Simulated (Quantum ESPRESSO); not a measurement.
Records of electronic-structure calculations. Some values are withheld and marked by numbers in brackets.

```xyz
3
Lattice="0.000 3.453 3.453 3.453 0.000 3.453 3.453 3.453 0.000" Properties=species:S:1:pos:R:3 pbc="T T T" subject="How SrCl2 (Fm-3m) screens a charge (Quantum ESPRESSO)" method="Quantum ESPRESSO plane-wave DFT, PBEsol, GBRV 1.5 PBEsol potentials; DFPT dielectric tensors, Born charges and zone-centre modes of the host (and 1 further level or step)" program="Quantum ESPRESSO 7.5" settings_of_one_run="pp set GBRV 1.5 PBEsol, k points 6x6x6 Gamma-centred, cutoff 544.228 eV, 16 bands, potential files Cl: cl_pbesol_v1.4.uspp.F.UPF, Sr: sr_pbesol_v1.uspp.F.UPF, valence Cl: 7.0, Sr: 10.0 e, potential kinds Cl: us, Sr: us, cell from relaxed with Quantum ESPRESSO at this level in an earlier run" cost="2 runs, 5 min in all on 4 MPI ranks of Intel Xeon Platinum 8259CL at 2.50GHz (Skylake/Cascade Lake), shared host (the runs of this entry)" electronic_dielectric_constant_mean="3.02" static_dielectric_constant_mean="[1]" lowest_optical_mode="141 cm⁻¹" highest_optical_mode_without_the_long_range_field="180 cm⁻¹"
Sr    0.000    0.000    0.000
Cl    5.179    5.179    5.179
Cl    1.726    1.726    1.726
```

Fill in the bracketed values.

[1] static dielectric constant, mean (SrCl2 (Fm-3m)): 7.82. The electrons alone screen by 3.02 on average and the ions raise this to 7.82, so the ions give 61 % of the static constant.

[Logs are printed without paths, hosts, clocks, repeated set-up lines and the standing remarks that a program may print on its own settings, such as how far it seeks lower states.]

[Hosts, paths, dates, database ids (printed as entryN), source tags and the programs' standing remarks are cut or masked in the printed files.]
